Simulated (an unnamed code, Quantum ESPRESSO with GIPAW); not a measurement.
# Shieldings and field gradients in RbBH4

Wanted: NMR shieldings and quadrupolar couplings for each site of RbBH4.

Program: Quantum ESPRESSO with GIPAW 8.0dev (patched build). Level of theory: DFT, PBE, plane-wave PAW (pslibrary 1.0.0 recipes), scalar-relativistic, GIPAW; a patched development version of the program. Results are calculated unless marked as measured.

### Step 1. Starting point

Symmetry: I-42m, No. 121, tetragonal system. The conventional cell has a = 5.006 Å, b = 5.006 Å, c = 7.816 Å, α = 90.00°, β = 90.00°, γ = 90.00°. Rb has 8 H at 2.29 to 2.39 Å nearest. Nearest to B lie 4 H at 1.17 Å. H has 1 B at 1.17 Å and 4 H at 1.61 to 1.93 Å and 2 Rb at 2.29 to 2.39 Å nearest. Farther neighbours are not listed.

The cell is an entry of the Crystallography Open Database; it need not be the form that is stable at ambient conditions. A first single point, before any relaxation, gave a pressure of 35.1 GPa: the cell is smaller than this functional's rest cell, or its bonds as refined are short, so it may be a high-pressure form.

This structure had its hydrogen atoms relaxed beforehand (DFT, PBE-D3(BJ), plane-wave PAW, default files (PAW set soft_2), scalar-relativistic, the unnamed code), starting from the database entry, since shieldings follow bond lengths closely.

### Step 2. The SCF step

The shielding is a linear response of the occupied states, which this run provides. It is converged far beyond what an energy needs, since the response uses the wavefunctions themselves. No empty states are asked for: the response is solved without them. The D3 switch adds an energy alone and leaves the states untouched. The mesh has a spacing of 0.30 Å⁻¹ at most. The PAW files were made with ld1.x from the pslibrary 1.0.0 recipes, with GIPAW reconstruction switched on.

Contents of scf.in:

```
&control
  calculation = 'scf'
  prefix = 'x'
  outdir = './tmp/'
  pseudo_dir = './'
/
&system
  ibrav = 0
  nat = 12
  ntyp = 3
  ecutwfc = 55
  ecutrho = 330
  nbnd = 16
  vdw_corr = 'grimme-d3'
  dftd3_version = 4
/
&electrons
  conv_thr = 1.0d-10
  mixing_beta = 0.7
  electron_maxstep = 100
/
ATOMIC_SPECIES
  Rb 85.468 Rb.pbe-spn-kjpaw_psl.1.0.0-gipaw.UPF
  B 10.810 B.pbe-n-kjpaw_psl.1.0.0-gipaw.UPF
  H 1.008 H.pbe-kjpaw_psl.1.0.0-gipaw.UPF
CELL_PARAMETERS angstrom
  -2.50285000 2.50285000 3.90805000
  2.50285000 -2.50285000 3.90805000
  2.50285000 2.50285000 -3.90805000
ATOMIC_POSITIONS crystal
  Rb 0.76710000 0.76710000 0.00000000
  Rb 0.23290000 0.23290000 0.00000000
  B 0.00000000 0.50000000 0.50000000
  B 0.50000000 0.00000000 0.50000000
  H 0.94301500 0.71601474 0.49067932
  H 0.28398526 0.77466457 0.22700026
  H 0.22533543 0.45233568 0.50932068
  H 0.54766432 0.05698500 0.77299974
  H 0.05698500 0.54766432 0.77299974
  H 0.71601474 0.94301500 0.49067932
  H 0.77466457 0.28398526 0.22700026
  H 0.45233568 0.22533543 0.50932068
K_POINTS automatic
  6 6 6 0 0 0
```

Run with:

```console
mpirun -np 4 pw.x -nk 4 -in scf.in > scf.out
```

What it wrote:

```text
using ibrav=0 with symmetry is DISCOURAGED, use correct ibrav instead

     bravais-lattice index     =            0
     lattice parameter (alat)  =       9.9640  a.u.
     unit-cell volume          =     660.8248 (a.u.)^3
     number of atoms/cell      =           12
     number of atomic types    =            3
     number of electrons       =        32.00
     number of Kohn-Sham states=           16
     kinetic-energy cutoff     =      55.0000  Ry
     charge density cutoff     =     330.0000  Ry
     scf convergence threshold =      1.0E-10
     mixing beta               =       0.7000
     number of iterations used =            8  plain     mixing
     Exchange-correlation= SLA-PW-PBX-PBC
                           (   1   4   3   4   0   0   0)
[...]
Rb                9.00    85.46800     Rb( 1.00)
     B                 3.00    10.81000     B ( 1.00)
     H                 1.00     1.00800     H ( 1.00)

      8 Sym. Ops. (no inversion) found
[...]
DFT-D3 Dispersion Correction (3-body terms):
       Reference C6 values for interpolation:

         atom   Coordination number   C6
         H          0.912             6.05
         H          0.000            15.18
         B          0.000           214.36
[...]
Rb         0.000         12277.55
         Rb         0.974           952.52

       Values used:

         atom   Coordination number  R0_AB[au]  C6      C8
         Rb        28.144            4.363    952.52 260868.18
         Rb        28.144            4.363    952.52 260868.18
         B         10.838            3.039     56.06   2233.91
[...]
H          3.505            2.062      6.05     73.18
         H          3.505            2.062      6.05     73.18

         Molecular C6 ( Ry / a.u.^6 ) =      8989.56

     number of k points=    30
[...]
Dense  grid:    66963 G-vectors     FFT dimensions: (  60,  60,  60)

     Smooth grid:    36507 G-vectors     FFT dimensions: (  48,  48,  48)

     Check: negative core charge=   -0.000002

     Initial potential from superposition of free atoms

     starting charge      31.9537, renormalised to      32.0000
     Starting wfcs are   32 randomized atomic wfcs

     Self-consistent Calculation

     iteration #  1     ecut=    55.00 Ry     beta= 0.70
     Davidson diagonalization with overlap
     ethr =  1.00E-02,  avg # of iterations =  2.0

     total energy              =    -511.89939542 Ry
     estimated scf accuracy    <       1.38134661 Ry

     iteration #  2     ecut=    55.00 Ry     beta= 0.70
     Davidson diagonalization with overlap
     ethr =  4.32E-03,  avg # of iterations =  2.0

     total energy              =    -512.20225459 Ry
     estimated scf accuracy    <       0.18494612 Ry

     iteration #  3     ecut=    55.00 Ry     beta= 0.70
     Davidson diagonalization with overlap
     ethr =  5.78E-04,  avg # of iterations =  2.0

     total energy              =    -512.23396624 Ry
     estimated scf accuracy    <       0.00220129 Ry

[...]
total energy              =    -512.23465443 Ry
[...]
iteration #  8     ecut=    55.00 Ry     beta= 0.70
     Davidson diagonalization with overlap
     ethr =  7.14E-10,  avg # of iterations =  2.0

     total energy              =    -512.23465444 Ry
     estimated scf accuracy    <       0.00000003 Ry

     iteration #  9     ecut=    55.00 Ry     beta= 0.70
     Davidson diagonalization with overlap
     ethr =  9.69E-11,  avg # of iterations =  2.0

     End of self-consistent calculation
     [one-electron energies left out]

!    total energy              =    -512.23465445 Ry
     total all-electron energy =    -12033.800580 Ry
     estimated scf accuracy    <          4.7E-11 Ry

     The total energy is the sum of the following terms:
     one-electron contribution =      -3.95837783 Ry
     hartree contribution      =      16.94644409 Ry
     xc contribution           =     -51.22167845 Ry
     ewald contribution        =     -99.35111817 Ry
     DFT-D3 Dispersion         =      -0.11186201 Ry
     one-center paw contrib.   =    -374.53806208 Ry

     convergence has been achieved in   9 iterations
[...]
JOB DONE.
```

The job ended after 24 s (4 MPI ranks of Arm Neoverse V1, shared host; peak memory 0.7 GiB; 97 s of CPU time).

It converged in 9 cycles to an estimated accuracy of 5e-11 Ry, on 30 irreducible k-points.

### Step 3. Magnetic response

The job finds the current that a weak uniform field induces (applied as a long wave, q_gipaw) and the field that this current makes at each nucleus. On atoms with p or d valence electrons much of the paramagnetic part arises close to the nucleus, where the PAW partial waves rebuild the true states. pawproj makes the reconstruction use the PAW data sets' own projectors.

Contents of nmr.in:

```
&inputgipaw
  job = 'nmr'
  prefix = 'x'
  tmp_dir = './tmp/'
  restart_mode = 'from_scratch'
  verbosity = 'low'
  q_gipaw = 0.01
  spline_ps = .true.
  conv_threshold = 1.0d-14
  use_nmr_macroscopic_shape = .true.
  pawproj(1) = .true.
  pawproj(2) = .true.
  pawproj(3) = .true.
/
```

Run with:

```console
mpirun -np 4 gipaw.x -nk 2 -in nmr.in > nmr.out
```

What it wrote:

```text
[banner, memory and clock lines left out]
[a note of our patched build left out]

     Parallelizing q-star over 1 images

     IMPORTANT: XC functional enforced from input :
     Exchange-correlation= PBE
                           (   1   4   3   4   0   0   0)
     Any further DFT definition will be discarded
     Please, verify this is what you really want

     Check: negative core charge=   -0.000002
[...]
projs nearly linearly dependent: l=0  n1,n2= 1, 2  s=  0.99581283
[...]
projs nearly linearly dependent: l=0  n1,n2= 1, 2  s=  0.99968852
[...]
alpha_pv=     49.3508 eV

     spline_ps is .false., expect some extrapolation errors

     q-space interpolation up to    66.00 Rydberg

     GIPAW job: nmr
     NMR macroscopic correction: yes
             0.6667          0.0000          0.0000
             0.0000          0.6667          0.0000
             0.0000          0.0000          0.6667
[...]
Computing the magnetic susceptibility     isolve=0    ethr=  0.1000E-13
     Starting from scratch
     k-point #    1 of    15      pool #  1    cpu time:       1.4
[...]
End of magnetic susceptibility calculation

     f-sum rule (1st term):
           -34.1492         -0.0000         -0.0000
            -0.0000        -34.1492         -0.0000
            -0.0000         -0.0000        -34.1498

     f-sum rule (2nd term):
            -0.0806          0.0000         -0.0000
             0.0000         -0.0806          0.0000
             0.0000          0.0000         -0.0800

     f-sum rule (should be   -34.2298):
           -34.2298         -0.0000         -0.0000
            -0.0000        -34.2298         -0.0000
            -0.0000         -0.0000        -34.2298

[... susceptibilities left out ...]
     Contributions to the NMR chemical shifts: -------------------------------

     Macroscopic shape contribution in ppm:                    8.50
             8.5542          0.0000          0.0000
             0.0000          8.5542          0.0000
             0.0000          0.0000          8.3940

     Core contribution in ppm:

     Atom  1  Rb  pos: (  0.000000 -0.000000  1.137127)  core sigma:        3328.08
     Atom  2  Rb  pos: ( -0.000000  0.000000  0.345244)  core sigma:        3328.08
     Atom  3  B   pos: (  0.474681  0.000000  0.000000)  core sigma:         165.26
     Atom  4  B   pos: (  0.000000  0.474681  0.000000)  core sigma:         165.26
     Atom  5  H   pos: (  0.125163  0.340669  0.865965)  core sigma:           0.00
     Atom  6  H   pos: (  0.340669 -0.125163  0.616407)  core sigma:           0.00
     Atom  7  H   pos: (  0.349517  0.134012  0.124779)  core sigma:           0.00
     Atom  8  H   pos: (  0.134012  0.599844 -0.124779)  core sigma:           0.00
     Atom  9  H   pos: (  0.599844  0.134012 -0.124779)  core sigma:           0.00
     Atom 10  H   pos: (  0.340669  0.125163  0.865965)  core sigma:           0.00
     Atom 11  H   pos: ( -0.125163  0.340669  0.616407)  core sigma:           0.00
     Atom 12  H   pos: (  0.134012  0.349517  0.124779)  core sigma:           0.00

     Bare contribution in ppm:

     Atom  1  Rb  pos: (  0.000000 -0.000000  1.137127)  bare sigma:          94.66
[...]
Atom  2  Rb  pos: ( -0.000000  0.000000  0.345244)  bare sigma:          94.66
[...]
Atom  3  B   pos: (  0.474681  0.000000  0.000000)  bare sigma:         -16.45
[...]
Atom  4  B   pos: (  0.000000  0.474681  0.000000)  bare sigma:         -16.45
[...]
Atom  5  H   pos: (  0.125163  0.340669  0.865965)  bare sigma:          19.61
[...]
Atom  6  H   pos: (  0.340669 -0.125163  0.616407)  bare sigma:          19.61
[...]
Atom  7  H   pos: (  0.349517  0.134012  0.124779)  bare sigma:          19.61
[...]
Atom  8  H   pos: (  0.134012  0.599844 -0.124779)  bare sigma:          19.61
[...]
Atom  9  H   pos: (  0.599844  0.134012 -0.124779)  bare sigma:          19.61
[...]
Atom 10  H   pos: (  0.340669  0.125163  0.865965)  bare sigma:          19.61
[...]
Atom 11  H   pos: ( -0.125163  0.340669  0.616407)  bare sigma:          19.61
[...]
Atom 12  H   pos: (  0.134012  0.349517  0.124779)  bare sigma:          19.61
[...]
Diamagnetic contribution in ppm:

     Atom  1  Rb  pos: (  0.000000 -0.000000  1.137127)  dia sigma:         -16.00
[...]
Atom  2  Rb  pos: ( -0.000000  0.000000  0.345244)  dia sigma:         -16.00
[...]
Atom  3  B   pos: (  0.474681  0.000000  0.000000)  dia sigma:           3.57
[...]
Atom  4  B   pos: (  0.000000  0.474681  0.000000)  dia sigma:           3.57
[...]
Atom  5  H   pos: (  0.125163  0.340669  0.865965)  dia sigma:           1.20
[...]
Atom  6  H   pos: (  0.340669 -0.125163  0.616407)  dia sigma:           1.20
[...]
Atom  7  H   pos: (  0.349517  0.134012  0.124779)  dia sigma:           1.20
[...]
Atom 11  H   pos: ( -0.125163  0.340669  0.616407)  dia sigma:           1.20
[...]
Atom 12  H   pos: (  0.134012  0.349517  0.124779)  dia sigma:           1.20
[...]
Paramagnetic contribution in ppm:

     Atom  1  Rb  pos: (  0.000000 -0.000000  1.137127)  para sigma:       -1285.45
[...]
Atom  2  Rb  pos: ( -0.000000  0.000000  0.345244)  para sigma:       -1285.45
[...]
Atom  3  B   pos: (  0.474681  0.000000  0.000000)  para sigma:         -25.19
[...]
Atom  4  B   pos: (  0.000000  0.474681  0.000000)  para sigma:         -25.19
[...]
Atom  5  H   pos: (  0.125163  0.340669  0.865965)  para sigma:           0.00
[...]
Atom  6  H   pos: (  0.340669 -0.125163  0.616407)  para sigma:           0.00
[...]
Atom  7  H   pos: (  0.349517  0.134012  0.124779)  para sigma:           0.00
[...]
Atom  8  H   pos: (  0.134012  0.599844 -0.124779)  para sigma:           0.00
[...]
Atom  9  H   pos: (  0.599844  0.134012 -0.124779)  para sigma:           0.00
[...]
Atom 10  H   pos: (  0.340669  0.125163  0.865965)  para sigma:           0.00
[...]
Atom 11  H   pos: ( -0.125163  0.340669  0.616407)  para sigma:           0.00
[...]
Atom 12  H   pos: (  0.134012  0.349517  0.124779)  para sigma:           0.00
[...]
Paramagnetic US occ-occ contribution in ppm:

     Atom  1  Rb  pos: (  0.000000 -0.000000  1.137127)  para_oo sigma:           0.03
[...]
Atom  2  Rb  pos: ( -0.000000  0.000000  0.345244)  para_oo sigma:           0.03
[...]
Atom  3  B   pos: (  0.474681  0.000000  0.000000)  para_oo sigma:          -0.01
[...]
Atom  4  B   pos: (  0.000000  0.474681  0.000000)  para_oo sigma:          -0.01
[...]
Atom  5  H   pos: (  0.125163  0.340669  0.865965)  para_oo sigma:           0.00
[...]
Atom  6  H   pos: (  0.340669 -0.125163  0.616407)  para_oo sigma:           0.00
[...]
Atom  7  H   pos: (  0.349517  0.134012  0.124779)  para_oo sigma:           0.00
[...]
Atom  8  H   pos: (  0.134012  0.599844 -0.124779)  para_oo sigma:           0.00
[...]
Atom  9  H   pos: (  0.599844  0.134012 -0.124779)  para_oo sigma:           0.00
[...]
Atom 10  H   pos: (  0.340669  0.125163  0.865965)  para_oo sigma:           0.00
[...]
Atom 11  H   pos: ( -0.125163  0.340669  0.616407)  para_oo sigma:           0.00
[...]
Atom 12  H   pos: (  0.134012  0.349517  0.124779)  para_oo sigma:           0.00
[...]
Paramagnetic US L_R Q_R contribution in ppm:

     Atom  1  Rb  pos: (  0.000000 -0.000000  1.137127)  para_lq sigma:         727.98
[...]
Atom  2  Rb  pos: ( -0.000000  0.000000  0.345244)  para_lq sigma:         727.98
[...]
Atom  3  B   pos: (  0.474681  0.000000  0.000000)  para_lq sigma:          -3.02
[...]
Atom  4  B   pos: (  0.000000  0.474681  0.000000)  para_lq sigma:          -3.02
[...]
Atom  5  H   pos: (  0.125163  0.340669  0.865965)  para_lq sigma:           0.00
[...]
Atom  6  H   pos: (  0.340669 -0.125163  0.616407)  para_lq sigma:           0.00
[...]
Atom  7  H   pos: (  0.349517  0.134012  0.124779)  para_lq sigma:           0.00
[...]
Atom  8  H   pos: (  0.134012  0.599844 -0.124779)  para_lq sigma:           0.00
[...]
Atom  9  H   pos: (  0.599844  0.134012 -0.124779)  para_lq sigma:           0.00
[...]
Atom 10  H   pos: (  0.340669  0.125163  0.865965)  para_lq sigma:           0.00
[...]
Atom 11  H   pos: ( -0.125163  0.340669  0.616407)  para_lq sigma:           0.00
[...]
Atom 12  H   pos: (  0.134012  0.349517  0.124779)  para_lq sigma:           0.00
[...]
Total NMR chemical shifts in ppm: ---------------------------------------
     (adopting the Simpson convention for anisotropy and asymmetry)-----------

     Atom  1  Rb  pos: (  0.000000 -0.000000  1.137127)  Total sigma:        2857.79
          2818.9763        -40.7349          0.0000
           -40.7349       2818.9763          0.0000
             0.0000          0.0000       2935.4181

     Rb      1    anisotropy:   -119.32    eta:    0.9517
[...]
Atom  2  Rb  pos: ( -0.000000  0.000000  0.345244)  Total sigma:        2857.79
[... its tensor is left out ...]
     Atom  3  B   pos: (  0.474681  0.000000  0.000000)  Total sigma:         132.66
           138.0398          0.0000          0.0000
             0.0000        131.1276          0.0000
             0.0000          0.0000        128.8147

     B       3    anisotropy:      8.07    eta:    0.4300
[...]
Atom  4  B   pos: (  0.000000  0.474681  0.000000)  Total sigma:         132.66
[... its tensor is left out ...]
     Atom  5  H   pos: (  0.125163  0.340669  0.865965)  Total sigma:          29.31
            30.6293         -1.0105          1.1379
            -0.6136         29.0538         -0.8185
             1.1421         -1.3505         28.2492

     H       5    anisotropy:      3.48    eta:    0.6400
[...]
Atom  6  H   pos: (  0.340669 -0.125163  0.616407)  Total sigma:          29.31
[... its tensor is left out ...]
     Atom  7  H   pos: (  0.349517  0.134012  0.124779)  Total sigma:          29.31
[... its tensor is left out ...]
     Atom  8  H   pos: (  0.134012  0.599844 -0.124779)  Total sigma:          29.31
[... its tensor is left out ...]
     Atom  9  H   pos: (  0.599844  0.134012 -0.124779)  Total sigma:          29.31
[... its tensor is left out ...]
     Atom 10  H   pos: (  0.340669  0.125163  0.865965)  Total sigma:          29.31
[... its tensor is left out ...]
     Atom 11  H   pos: ( -0.125163  0.340669  0.616407)  Total sigma:          29.31
[... its tensor is left out ...]
     Atom 12  H   pos: (  0.134012  0.349517  0.124779)  Total sigma:          29.31
[... its tensor is left out ...]
```

It took 4.8 min on 4 MPI ranks; peak memory 0.52 GiB.

The f-sum rule is met to 0 of 34.2 (0 %). Converged shieldings require that this miss be small, but a small miss does not prove them.

From the symmetric part of each tensor, with principal values σ11 ≤ σ22 ≤ σ33: σ_iso is their mean, the span is σ33 − σ11 and the skew 3(σ_iso − σ22)/span. (gipaw.x prints an anisotropy in another convention.)

| site | atom no. | atoms in cell | σ_iso (ppm) | span (ppm) | skew |
| --- | --- | --- | --- | --- | --- |
| Rb | 1 | 2 | 2849 | 157 | -0.04 |
| B | 3 | 2 | 124.2 | 9.1 | 0.53 |
| H | 5 | 8 | 20.81 | 4.14 | 0.33 |

The printed totals hold a macroscopic shape term of 8.5 ppm, which is taken off the shieldings here and below (some reference lines add a sphere's term back, as they say). It is the term of a spherical sample, from the valence susceptibility, a rough estimate, since the susceptibility converges slowly and lacks part of the PAW terms. Differences within the crystal don't depend on it, but shieldings of different compounds can't be compared to better than a few ppm without it.

In this run the largest span among the lighter atoms is that of B (site symmetry 222), with principal values 120.4, 122.6 and 129.5 ppm.

[end of part 1 of 2]

[Banner, clock, file and message-heading lines were taken out of the pw.x and gipaw.x logs.]

[Logs are printed without paths, hosts, clocks, repeated set-up lines and the standing remarks that a program may print on its own settings, such as how far it seeks lower states.]

[Hosts, paths, dates, database ids (printed as entryN), source tags and the programs' standing remarks are cut or masked in the printed files.]

[Where no reference line passes its bar on scatter, no shift is given, so a measured shift of this compound may stand uncompared.]
